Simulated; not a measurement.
## The self-interstitial O_i (6-fold void) in ZrO2 (P2_1/c) at charge 0

How does the lattice of ZrO2 (P2_1/c) respond to O_i (6-fold void) at charge 0, and which states lie at the filling edge? The model is a cell of 96 host atoms with 1 O put in.

Program: an electronic-structure code. Level of theory: plane-wave PAW DFT, r2SCAN; relaxation and single points of a defect supercell. Results are calculated unless marked as measured.

### Step 1. The starting structure

The cell holds 97 atoms: 32 Zr and 65 O. Its edges and angles: a = 10.304 Å, b = 10.454 Å, c = 10.658 Å, α = 90.0°, β = 99.4°, γ = 90.0°. It derives from ZrO2 (space group P2_1/c). Nearest the centre at fractional (0.042, 0.491, 0.255): O97 at 0.00 Å, Zr28 at 2.04 Å, O59 at 2.04 Å, O30 at 2.04 Å, O29 at 2.04 Å, O60 at 2.07 Å, O8 at 2.25 Å, Zr49 at 2.57 Å.

The host's dielectric constants go in as inputs: principal values (4.99, 5.46, 5.48) for the electrons alone, principal values (17.55, 22.75, 24.92) with the ions, computed on the host (DFPT, PBEsol, on the r2SCAN cell), and a cell off the functional's own equilibrium shifts the ionic part.

The cell's shortest repeat is 10.3 Å.

### Step 2. Relaxing the atoms, r2SCAN

Each atom starts 0.05 Å or so off its site in a random direction. Forces are taken at one point at (¼, ¼, ¼).

q0.relax/input.yaml

```yaml
crystal:
  lattice:
    - [5.15224347, 0.0, 0.0017641]
    - [0.0, 5.22701853, 0.0]
    - [-0.87177069, 0.0, 5.25741767]
  atoms:
    - { symbol: Zr, position: [0.72385629, 0.95788826, 0.79024022] }
    - { symbol: Zr, position: [0.72385629, 0.54211174, 0.29024022] }
    - { symbol: Zr, position: [0.27614371, 0.45788826, 0.70975978] }
    - { symbol: Zr, position: [0.27614371, 0.04211174, 0.20975978] }
    - { symbol: O, position: [0.06920478, 0.16631111, 0.84402482] }
    - { symbol: O, position: [0.06920478, 0.33368889, 0.34402482] }
    - { symbol: O, position: [0.55039683, 0.25737203, 0.02209313] }
    - { symbol: O, position: [0.44960317, 0.75737203, 0.47790687] }
    - { symbol: O, position: [0.55039683, 0.24262797, 0.52209313] }
    - { symbol: O, position: [0.44960317, 0.74262797, 0.97790687] }
    - { symbol: O, position: [0.93079522, 0.66631111, 0.65597518] }
    - { symbol: O, position: [0.93079522, 0.83368889, 0.15597518] }
  supercell: [2, 2, 2]
  defects:
    - { interstitial: { symbol: O, position: [0.042245, 0.490765, 0.254874] } }
basis:
  ecutwfc: 500
  xc_grid: 2
hamiltonian:
  xc: r2scan
  pseudopotentials: { kind: paw, paw: { folder: soft_1 } }
kpoints:
  mp_grid: { grid: [1, 1, 1], shift: [0.25, 0.25, 0.25] }
scf:
  occupations: { method: fixed }
  max_iter: 60
output:
  forces: true
  charged_corrections:
    epsilon: [[5.41, 0.0, 0.17], [0.0, 5.46, 0.0], [0.17, 0.0, 5.06]]
    static_epsilon: [[24.57, 0.0, 1.56], [0.0, 22.75, 0.0], [1.56, 0.0, 17.9]]
relax:
  f_tol: 0.02
  max_steps: 80
  random_displacement: { amplitude: 0.05, seed: 2530 }
checkpoint:
  write: "../q0.relax.run"
  compress: false
  write_wavefunctions: true
  write_every: 100000
```

Command:

```
$ dft run input.yaml --threads 32 --pin off --max-ram 56524MiB --backend cuda --events-out ev --progress --plain --runs-dir out --max-vram 78GiB
```

The log of the run:

```text
[... repeated set-up lines and file paths are left out, and long positions are rounded to six places ...]
Engine: dft, aarch64-unknown-linux-gnu
[...]
Pseudopotential: Zr, paw, valence charge 12, recommended cutoff 500 eV (meta_gga), soft_1/Zr.paw
Pseudopotential: O, paw, valence charge 6, recommended cutoff 500 eV (meta_gga), soft_1/O.paw
Functional definition: r2SCAN
[...]
Crystal: 97 atoms, lattice volume = 1132.759 Å³
Basis set: ecut = 500 eV, 28759 PW (Γ), exchange–correlation on 160×160×160 points (8 copies of the dense FFT grid, shifted against one another)
Bands: 484, of which v1, the nominal top of the filled ones, is band 387 counted from 1 (386 counted from 0)
[...]
k-points: 1
[...]
Functional: x = r2scan, c = r2scan; τ floored in thin density (d = 2e-4 eV/Å³)
[...]
SCF 1 converged in 14 iterations: F = -171383.289201 eV  dr2 = 6.67e-7
[...]
relax step   1: F+E_penalty+E_count = -171383.28920051 eV  Δ(F+E_penalty+E_count) = +0.000e0 eV  max|allowed force component| = 2.547e0 eV/Å  Δτ_max = 0.0000 Å  (14 SCF iters, dr2 threshold 1.00e-5 eV [...]
[... the SCF cycles and remarks between the steps are left out from here to the last step ...]
relax step   9: F+E_penalty+E_count = -171388.41889386 eV  Δ(F+E_penalty+E_count) = -4.709e-2 eV  max|allowed force component| = 3.507e-1 eV/Å  Δτ_max = 0.2000 Å  (6 SCF iters, dr2 threshold 1.99e-5 e [...]
relax step  12: F+E_penalty+E_count = -171388.68128864 eV  Δ(F+E_penalty+E_count) = -1.177e-1 eV  max|allowed force component| = 3.536e-1 eV/Å  Δτ_max = 0.2000 Å  (6 SCF iters, dr2 threshold 1.00e-4 e [...]
[...]
relax step  15: F+E_penalty+E_count = -171388.81435632 eV  Δ(F+E_penalty+E_count) = -1.915e-3 eV  max|allowed force component| = 2.095e-2 eV/Å  Δτ_max = 0.0270 Å  (7 SCF iters, accepted)
[...]
SCF 17 converged in 2 iterations: F = -171388.814628 eV  dr2 = 3.20e-9
[...]
```

Wall time 17 s (1 × NVIDIA GB200 with 32 threads of Arm Neoverse V2, shared host); peak memory 2.2 GiB; 55 s of CPU time.

Step by step:

| step | energy less that of the first step (eV) | largest force component (eV/Å) |
| --- | --- | --- |
| 1 | 0.0000 | 2.5474 |
| 2 | -2.8204 | 1.4453 |
| 3 | -3.7685 | 1.0756 |
| 4 | -4.3989 | 0.4992 |
| 5 | -4.4993 | 0.4729 |
| 6 | -4.7870 | 1.5270 |
| 7 | -5.0011 | 0.6356 |
| 8 | -5.0826 | 0.3392 |
| 9 | -5.1297 | 0.3507 |
| 10 | -5.2097 | 0.6677 |
| 11 | -5.2744 | 0.8471 |
| 12 | -5.3921 | 0.3536 |
| 13 | -5.4976 | 0.1743 |
| 14 | -5.5232 | 0.0504 |
| 15 | -5.5252 | 0.0210 |
| 16 | -5.5254 | 0.0123 |

The atoms that moved most (Å, from the sites as typed, ahead of the random displacement, the mean shift of all atoms taken out):

| atom | dx | dy | dz | length |
| --- | --- | --- | --- | --- |
| O97 | -0.239 | 1.293 | -0.527 | 1.417 |
| O30 | 0.358 | 0.492 | -0.453 | 0.759 |
| O84 | -0.099 | 0.126 | 0.044 | 0.166 |
| O60 | 0.052 | -0.123 | -0.086 | 0.159 |
| O29 | -0.051 | 0.055 | 0.140 | 0.159 |
| Zr28 | 0.044 | -0.081 | -0.063 | 0.112 |
| O41 | 0.029 | -0.099 | -0.041 | 0.111 |
| O32 | 0.029 | 0.046 | 0.049 | 0.074 |

The largest force component ends at 0.0123 eV/Å, within the tolerance of 0.02 eV/Å. The energy fell by 5.53 eV, counted from the randomly displaced start.

Neighbours of O97 at the end:

| atom | distance (Å) |
| --- | --- |
| O30 | 1.468 |
| Zr28 | 2.169 |
| Zr27 | 2.253 |
| Zr74 | 2.278 |
| O29 | 2.447 |
| O60 | 2.616 |
| O81 | 2.653 |
| O33 | 2.662 |
| O83 | 2.667 |

Among the atoms that came to bonding distance: O30–O97 1.47 Å (from 2.04).

### Step 3. Single point

The relaxed structure is kept and the sampling changed to a 2×2×2 shifted mesh. This run also reports how far each state near the gap is spread.

The sampling is now a 2×2×2 shifted mesh.

q0.point/input.yaml

```yaml
crystal:
  checkpoint: "../q0.relax.run"
  host: checkpoint
basis:
  ecutwfc: 500
  xc_grid: 2
hamiltonian:
  xc: r2scan
  pseudopotentials: { kind: paw, paw: { folder: soft_1 } }
kpoints:
  mp_grid: { grid: [2, 2, 2], shift: [0.5, 0.5, 0.5] }
scf:
  occupations: { method: fermi_dirac, width: 0.01 }
  max_iter: 60
output:
  forces: true
  eigenvalues: true
  charged_corrections:
    epsilon: [[5.41, 0.0, 0.17], [0.0, 5.46, 0.0], [0.17, 0.0, 5.06]]
    static_epsilon: [[24.57, 0.0, 1.56], [0.0, 22.75, 0.0], [1.56, 0.0, 17.9]]
    defect_position: [0.042245, 0.490765, 0.254874]
  eigenstates: { localisation: true }
  populations: true
  band_densities: [{ bands: [v1, v1] }, { bands: [c1, c1] }]
  write_density: true
  write_potential: true
  volumetric_format: npy
checkpoint:
  read: "../q0.relax.run"
  write: "../q0.point.run"
  compress: false
  write_wavefunctions: false
  write_every: 100000
```

The log of the run:

```text
crystal.checkpoint: the structure is that of <dir>, a `relax` run, at its step 16: its result, under r2scan at a charge of 0 e; 97 atoms read, 0 with a starting moment; crystal.structure_sha256 for th [...]
[...]
Crystal: 97 atoms, lattice volume = 1132.759 Å³
Basis set: ecut = 500 eV, 28759 PW (Γ), exchange–correlation on 160×160×160 points (8 copies of the dense FFT grid, shifted against one another)
Bands: 484, of which v1, the nominal top of the filled ones, is band 387 counted from 1 (386 counted from 0)
[...]
k-points: 4 of 8 (time reversal used)
[...]
SCF iter   3: F=—  HF=-171388.803669 eV  |F-HF|=—  |Δ(HF+E_count)|=   1.67e-7  Δρ=8.66e-6  dr2=5.28e-7  dr2_τ=5.95e-8  ethr=3.45e-10  ⟨swp⟩=2.0  Hψ=2716  notcnv=0
SCF iter   4: F=-171388.803669 eV  HF=-171388.803669 eV  |F-HF|=3.43e-9  |Δ(HF+E_count)|=   1.93e-8  Δρ=1.91e-6  dr2=2.66e-8  dr2_τ=3.54e-9  ethr=1.29e-11  ⟨swp⟩=9.2  Hψ=12490  notcnv=0
SCF 1 converged in 4 iterations: F = -171388.803669 eV  dr2 = 2.66e-8
[...]
SCF converged after 4 iterations
Free energy (F): -171388.803669 eV
[...]
Fermi energy:    12.287229 eV
[...]
--- Löwdin populations: 97 sites ---
[...]
spilling = 0.004156 (of n_electrons = 774.000000)
--- Band densities, each state counted as filled ---
[...]
```

It took 5.2 s on 1 × NVIDIA GB200 with 32 threads; peak memory 3 GiB.

Under r2SCAN at a 2×2×2 shifted mesh the largest force component on this structure is 0.02 eV/Å.

From eigenstates.tsv, first k-point; energies on the run's zero. The participation number counts the atoms that a state is spread over, of 97; bands count from 0.

| spin | band | energy (eV) | occupation | participation | largest share on | share |
| --- | --- | --- | --- | --- | --- | --- |
| both | 381 | 9.735 | 2.00 | 39.0 | O84 | 0.09 |
| both | 382 | 9.771 | 2.00 | 48.5 | O84 | 0.04 |
| both | 383 | 9.825 | 2.00 | 33.1 | O84 | 0.10 |
| both | 384 | 9.951 | 2.00 | 22.5 | O29 | 0.09 |
| both | 385 | 10.009 | 2.00 | 22.2 | O36 | 0.06 |
| both | 386 | 10.191 | 2.00 | 9.9 | O30 | 0.20 |
| both | 387 | 14.398 | 0.00 | 63.5 | Zr85 | 0.03 |
| both | 388 | 14.502 | 0.00 | 60.5 | Zr28 | 0.04 |
| both | 389 | 14.584 | 0.00 | 48.2 | Zr28 | 0.05 |
| both | 390 | 14.668 | 0.00 | 49.9 | Zr64 | 0.05 |
| both | 391 | 14.702 | 0.00 | 50.2 | Zr52 | 0.04 |

Under r2SCAN at the first k-point of a 2×2×2 shifted mesh, the highest filled state is spread over 10 of 97 atoms, and the lowest empty one, 4.21 eV above it, is spread over 63 of 97 atoms.

### Step 4. What came out

```yaml
charge: 0
total_moment: none, the run has no spin polarisation
energy_gained_in_the_first_finished_relaxation_of_this_state_as_set_up: 5.53 eV, from the start as set up
largest_displacement_from_the_places_given_at_the_start: 1.42 Å
neighbours_of_o97: O 1.47, Zr 2.17, Zr 2.25, Zr 2.28, O 2.45, O 2.62, O 2.65, O 2.66, O 2.67 Å
highest_filled_state_at_the_first_k_point: spread over 10 of 97 atoms
lowest_empty_state_at_the_first_k_point: 4.21 eV above it, spread over 63 of 97 atoms
```

**Reading.** At charge 0 the cell relaxes by 5.53 eV from its start (a figure that depends in part on that start) in its first finished relaxation; after the last one (r2SCAN) atoms stand up to 1.42 Å from the places given at the start; at the first k-point the highest filled state is spread over 10 of 97 atoms and the lowest empty one lies 4.21 eV above it. place-levels (r2SCAN) holds charge 0 at 0 μB (lowest) and 2 μB (1.03 eV over the lowest), and puts (+1/0) at 0.37 eV and (0/−1) at 2.00 eV (no change of the lowest state) above the valence top, with a gap of 4.16 eV. The energy fell by 5.525 eV from the randomly displaced start; against the sites as typed, O97 ends farthest off, by 1.42 Å, once the mean shift is taken out. O97 ends 1.42 Å from where it was put, so the defect's name tells the start alone. What this leaves open: r2SCAN makes the gap too small and tends to spread out bound carriers.

[Logs are printed without paths, hosts, clocks, repeated set-up lines and the standing remarks that a program may print on its own settings, such as how far it seeks lower states.]

[Hosts, paths, dates, database ids (printed as entryN), source tags and the programs' standing remarks are cut or masked in the printed files.]

[A defect's name tells the site on which it was built; relaxed atoms can leave that site.]

[For some hosts the program warned that the k-mesh of the response run may be too coarse for force constants and the static dielectric constant; such warnings are not shown here.]
